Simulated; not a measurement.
# Bands by layer and vacuum level of bilayer MgAl2S4, part 4 of 4

How far below the vacuum do the levels of bilayer MgAl2S4 lie, and where along the normal do they sit?

DFT, PBEsol, plane-wave PAW, default files, scalar-relativistic (the session's first sound run).

So far, gap on the k-mesh (eV): step 3 (relaxation) 1.91; step 4 (bands by layer) 1.91.

## 5. With r²SCAN

This step: DFT, r2SCAN, plane-wave PAW, default files, scalar-relativistic.

The run is repeated with r²SCAN on the same cell, to see how much the levels hang on the functional.

The input, input.yaml:

```yaml
crystal:
  lattice:
    - [3.6430513135, 0.0, 0.0]
    - [-1.8215256567, 3.1549749848, 0.0]
    - [0.0, 0.0, 36.999510859]
  atoms:
    - { symbol: S, position: [0.3333333333, 0.6666666667, 0.7826595785] }
    - { symbol: Al, position: [0.0, 0.0, 0.756091242] }
    - { symbol: S, position: [0.0, 0.0, 0.6979105194] }
    - { symbol: Mg, position: [0.3333333333, 0.6666666667, 0.6611133029] }
    - { symbol: S, position: [0.6666666667, 0.3333333333, 0.624343517] }
    - { symbol: Al, position: [0.6666666667, 0.3333333333, 0.5661957358] }
    - { symbol: S, position: [0.3333333333, 0.6666666667, 0.5398924891] }
    - { symbol: S, position: [0.6666666667, 0.3333333333, 0.4601075109] }
    - { symbol: Al, position: [0.3333333333, 0.6666666667, 0.4338042642] }
    - { symbol: S, position: [0.3333333333, 0.6666666667, 0.375656483] }
    - { symbol: Mg, position: [0.6666666667, 0.3333333333, 0.3388866971] }
    - { symbol: S, position: [0.0, 0.0, 0.3020894806] }
    - { symbol: Al, position: [0.0, 0.0, 0.243908758] }
    - { symbol: S, position: [0.6666666667, 0.3333333333, 0.2173404215] }
kpoints:
  mp_grid: { grid: [12, 12, 1] }
scf:
  occupations: { method: fermi_dirac, width: 0.02 }
  n_extra_bands: 15
hamiltonian:
  xc: r2scan
  pseudopotentials: { kind: paw }
output:
  forces: true
  write_potential: true
  volumetric_format: []
  eigenstates:
    kpoints:
      - [0.33333333, 0.33333333, 0.0]
      - [0.3125, 0.3125, 0.0]
      - [0.29166667, 0.29166667, 0.0]
      - [0.27083333, 0.27083333, 0.0]
      - [0.25, 0.25, 0.0]
      - [0.22916667, 0.22916667, 0.0]
      # [... 30 more points ...]
      - [0.375, 0.25, 0.0]
      - [0.35416667, 0.29166667, 0.0]
    e_range: [-8.0, 6.0]
    unfold:
      supercell_matrix: [[1, 0, 0], [0, 1, 0], [0, 0, 1]]
      layers:
        axis: 3
        edges: [0.109231, 0.272999, 0.44434, 0.55566, 0.726999, 0.890768]
```

On the command line:

```bash
$ dft run input.yaml --threads 4 --pin off --max-ram 12288MiB --backend cpu --events-out ev --progress --plain --runs-dir out
```

Numbers of over 12 decimals in the logs are rounded to 6 here.

The program printed:

```text
[...]
Crystal: 14 atoms, lattice volume = 425.263 Å³
Basis set: ecut = 500 eV, 10887 PW (Γ), exchange–correlation on 108×108×1080 points (64 copies of the dense FFT grid, shifted against one another)
Bands: 55, of which v1, the nominal top of the filled ones, is band 40 counted from 1 (39 counted from 0)
Symmetry: 12 space group operations
[...]
k-points: 19 of 144
[...]
SCF iter   1: F=—  HF=-13279.770204 eV  |F-HF|=—  |Δ(HF+E_count)|=         —  Δρ=4.17e-3  dr2=8.92e-2  dr2_τ=1.09e-1  ethr=1.77e-3  ⟨swp⟩=9.9  Hψ=5891  notcnv=0  defer=9
[...]
SCF iter   8: F=-13280.030213 eV  HF=-13280.030212 eV  |F-HF|=2.08e-8  |Δ(HF+E_count)|=   1.28e-7  Δρ=1.47e-6  dr2=1.54e-8  dr2_τ=3.17e-10  ethr=1.25e-10  ⟨swp⟩=20.7  Hψ=9211  notcnv=0
SCF 1 converged in 8 iterations: F = -13280.030213 eV  dr2 = 1.54e-8
[...]
WARN: The output density's exchange-correlation potential varies sharply where the density is thin. Do not read a vacuum level from v_tot or v_xc, or from such a field of the output density. On a cell that repeats whose density bears no net charge and no dipole along the vacuum's axis use v_es (v_loc + v_h of the components); under efield.dipole_correction with no amplitude use v_es + v_field, which holds any externa [...]
SCF converged after 8 iterations
Free energy (F): -13280.030213 eV
[...]
Internal energy: -13280.030213 eV  (E = F + TS)
E sigma→0 (E₀):  -13280.030213 eV
Fermi energy:    2.763442 eV
[...]
--- Forces (eV/Å), atoms counted from 1 ---
  atom   1  S     -0.00000000     0.00000000    -0.05333259
  atom   2  Al     0.00000000    -0.00000000     0.10691080
  atom   3  S      0.00000000    -0.00000000     0.23565009
  atom   4  Mg     0.00000000    -0.00000000     0.00758647
  atom   5  S     -0.00000000     0.00000000    -0.21582502
  atom   6  Al     0.00000000     0.00000000    -0.02937089
  atom   7  S      0.00000000    -0.00000000     0.19530710
  atom   8  S     -0.00000000     0.00000000    -0.19530710
  atom   9  Al     0.00000000    -0.00000000     0.02937089
  atom  10  S      0.00000000    -0.00000000     0.21582502
  atom  11  Mg    -0.00000000     0.00000000    -0.00758647
  atom  12  S      0.00000000     0.00000000    -0.23565009
  atom  13  Al    -0.00000000     0.00000000    -0.10691080
  atom  14  S      0.00000000    -0.00000000     0.05333259
  max |Σ_I F_I| component: 1.16e-17 eV/Å
--- Band table (eV; the first three rows and the last of 19) ---
  k-point 0: bands = [... 36 lower, 1.5092, 1.5092, 1.5100, 1.5100, 4.5217, 4.6128, 4.7438, 4.7883, ... 11 higher]
  k-point 1: bands = [... 36 lower, 1.2341, 1.2577, 1.4790, 1.4804, 4.8918, 4.9693, 5.1024, 5.1414, ... 11 higher]
  k-point 2: bands = [... 36 lower, 0.7580, 0.7613, 1.3825, 1.3855, 5.2627, 5.3620, 5.4384, 5.5207, ... 11 higher]
  k-point 18: bands = [... 36 lower, -0.4999, -0.4972, -0.1944, -0.1944, 5.1303, 5.4933, 5.4933, 5.7340, ... 11 higher]
```

Run time: 31 s. Hardware: 4 threads of Intel Xeon Platinum 8375C at 2.90GHz (Ice Lake), shared host; peak memory 2 GiB; 2 min of CPU time.

Numbers from this step:

```yaml
free_energy: -13280.0302 eV
fermi_energy: 2.763 eV
gap_on_the_k_mesh: 2.492 eV
ionisation_potential_upper_face: 5.557 eV
upper_vacuum_level_less_the_lowest_empty_level_kohn_sham_affinity: 3.065 eV
ionisation_potential_lower_face: 5.557 eV
```

A(k,E), total over k along the path and E. Zero: valence-band maximum.

Ten even steps from '0' (0.0 eV⁻¹) to '9' (15.5 eV⁻¹), each cell a mean:
```
334323321248996212100111112333
322233332432223432221000001223
111233455200000000022111122111
322210000220001342001122212223
000000000013332001331000032000
000000000000000000003443310000
000000000000000000000000000000
000000000000000000000000000000
000000000000000000000000000000
000000000000000000000000000000
000000001234443222100000000000
000001232244344431011222110000
001222212310101223322222112100
443222443211111233222222232344
343444210025763101233222223333
012210134564236555321122222210
432123442411011321245565532234
344445323100000022223311244434
001332211111111112222233334200
333100111000110001100000000233
100002311211111212220000000001
344431000000000000013100000233
```
Columns: k along the path (Å⁻¹) from 0 to 2.72; rows upwards: E (eV) from -6.45 to 5.72.

Peaks of A(k,E) at the labelled points: for each region the eleven nearest the zero at most, each over 6 % of that point's highest, and the highest may be left out; weight and spread sum the levels within three half widths or 0.3 eV, so near peaks share levels. Peaks of the spectral function, the first 40 of 99 rows:

```
point  weight on  E (eV)  A (1/eV)  weight near the peak  rms spread of levels (eV)
    K      total   -5.23     15.58                     4                      0.115
    K      total   -3.89      14.2                     6                       0.09
    K      total   -3.69     25.17                     6                       0.09
    K      total   -3.25     12.97                     2                          0
    K      total   -2.45     13.11                     2                          0
    K      total   -2.01     24.11                     4                      0.013
    K      total   -1.71     13.46                     2                          0
    K      total    3.61     6.565                     1                          0
    K      total    3.99      12.7                     3                      0.113
    K      total    4.21     6.818                     3                      0.113
    K      total    5.09     15.05                     4                      0.082
    K        top   -5.23     6.115                 0.964                      0.007
    K        top   -3.89     0.706                 0.362                      0.086
    K        top   -3.69      1.71                 0.362                      0.086
    K        top   -3.25     2.015                 0.317                          0
    K        top   -2.45     2.405                 0.376                          0
    K        top   -2.01     1.258                 0.202                      0.013
    K        top   -1.71     1.269                 0.192                          0
    K        top    3.97     4.158                 0.742                       0.07
    K        top    4.21     0.629                 0.742                       0.07
    K        top    5.17     2.855                 0.813                      0.074
    K        top    5.29     2.445                 1.009                      0.151
    K     middle   -5.17     4.473                 1.405                       0.15
    K     middle   -3.89     1.245                 0.399                      0.092
    K     middle   -3.71      1.44                 0.399                      0.092
    K     middle   -3.25     2.383                 0.375                          0
    K     middle   -2.45     3.074                 0.482                          0
    K     middle   -2.01      0.92                  0.14                      0.013
    K     middle   -1.71     1.683                 0.258                          0
    K     middle    3.61     1.933                 0.305                          0
    K     middle    4.23     1.233                 0.256                      0.104
    K     middle    5.09     3.105                  0.57                      0.063
    K     middle    5.27     0.684                 0.903                      0.214
    Γ      total   -3.33     6.591                     1                          0
    Γ      total   -2.69     9.841                     9                      0.098
    Γ      total   -2.57     17.17                     9                      0.098
    Γ      total   -2.43     38.69                     9                      0.098
    Γ      total   -1.91     6.926                     1                          0
    Γ      total   -1.43      6.51                     1                          0
    Γ      total   -0.47     25.75                     4                          0
```

The planar mean, electrostatic potential oscillates, so the rows of the table below give means over windows of 1 Å about each position, cut where the curve ends. Its maxima inside the range that stand out by 2 % of the span (Å: eV): 10.3: 2.71, 11.9: -2.49, 13.2: -2.51, 14.8: 2.70, 18.5: 4.71, 22.2: 2.70, 23.8: -2.51, 25.1: -2.49, 26.7: 2.71. Its minima: 8.4: -8.82, 11.4: -3.87, 12.6: -6.96, 13.7: -3.88, 16.7: -8.93, 20.3: -8.93, 23.3: -3.88, 24.4: -6.96, 25.6: -3.87, 28.6: -8.82.

From the valence-band maximum. Table of planar mean, electrostatic potential by z; means over each step:

```
z (Å)  planar mean, electrostatic potential (eV)
    0                                       5.56
    1                                       5.56
    2                                       5.56
    3                                       5.56
    4                                       5.56
    5                                       5.55
    6                                       5.45
    7                                       3.11
    8                                      -6.40
    9                                      -4.97
   10                                      0.991
   11                                      -2.46
   12                                      -4.06
   13                                      -4.33
   14                                      -2.81
   15                                       1.22
   16                                      -4.62
   17                                      -6.89
   18                                       2.46
   19                                       2.46
   20                                      -6.89
   21                                      -4.62
   22                                       1.22
   23                                      -2.81
   24                                      -4.33
   25                                      -4.06
   26                                      -2.46
   27                                      0.990
   28                                      -4.98
   29                                      -6.40
   30                                       3.12
   31                                       5.45
   32                                       5.55
   33                                       5.56
   34                                       5.56
   35                                       5.56
   36                                       5.56
```

Levels are drawn here with a half width of 0.05 eV, so heights of A(k,E) don't compare between steps with other widths.

The two runs compared:

```
                                                                quantity  this run  base run  difference
                                   ionisation potential, upper face (eV)    5.5573     5.305       0.252
upper vacuum level less the lowest empty level (Kohn–Sham affinity) (eV)    3.0651    3.3954      -0.330
                                                  gap on the k-mesh (eV)    2.4922    1.9096       0.583
```

One result that differs is the gap on the k-mesh, 2.49 eV against 1.91 eV.

## 6. Outcome

```json
{
  "ionisation potential": "5.30 eV",
  "electron affinity (Kohn–Sham)": "3.40 eV"
}
```

**Reading.** The valence top of bilayer MgAl2S4 lies 5.30 eV below the vacuum and the lowest empty level 3.40 eV. The gap on the path is indirect, from Γ to M. At 21.2 eV the valence spectrum has its highest listed peaks within 10.2 eV at 2.3 eV (S 3p), 3.4 eV (S 3p) and 6.2 eV (S 3p). At 1486.7 eV the valence spectrum has its highest listed peaks within 13 eV at 2.2 eV (S 3p), 3.5 eV (S 3p), 6.2 eV (mixed, S 3p leading), 11.6 eV (S 3s) and 13.0 eV (S 3s). The shell named is the one with most of the intensity, cross sections included, not always the one with most states there. In the main run, from 1486.7 eV towards hard X-rays the S 3s share grows by 23 points, as its cross section falls more slowly with photon energy than those of the shells it gains on. With r²SCAN, the ionisation potential moves from 5.30 to 5.56 eV. The structure comes from a computed Materials Project entry, not from a measurement. The affinity uses the Kohn–Sham gap, which is too small, so the true affinity is lower and the true ionisation potential usually higher.

[Logs are printed without paths, hosts, clocks, repeated set-up lines and the standing remarks that a program may print on its own settings, such as how far it seeks lower states.]

[Hosts, paths, dates, database ids (printed as entryN), source tags and the programs' standing remarks are cut or masked in the printed files.]

[Maps of the electrostatic potential energy from the program leave out the sawtooth potential of an applied field or a dipole correction, so their vacuum need not be flat; work functions include it.]
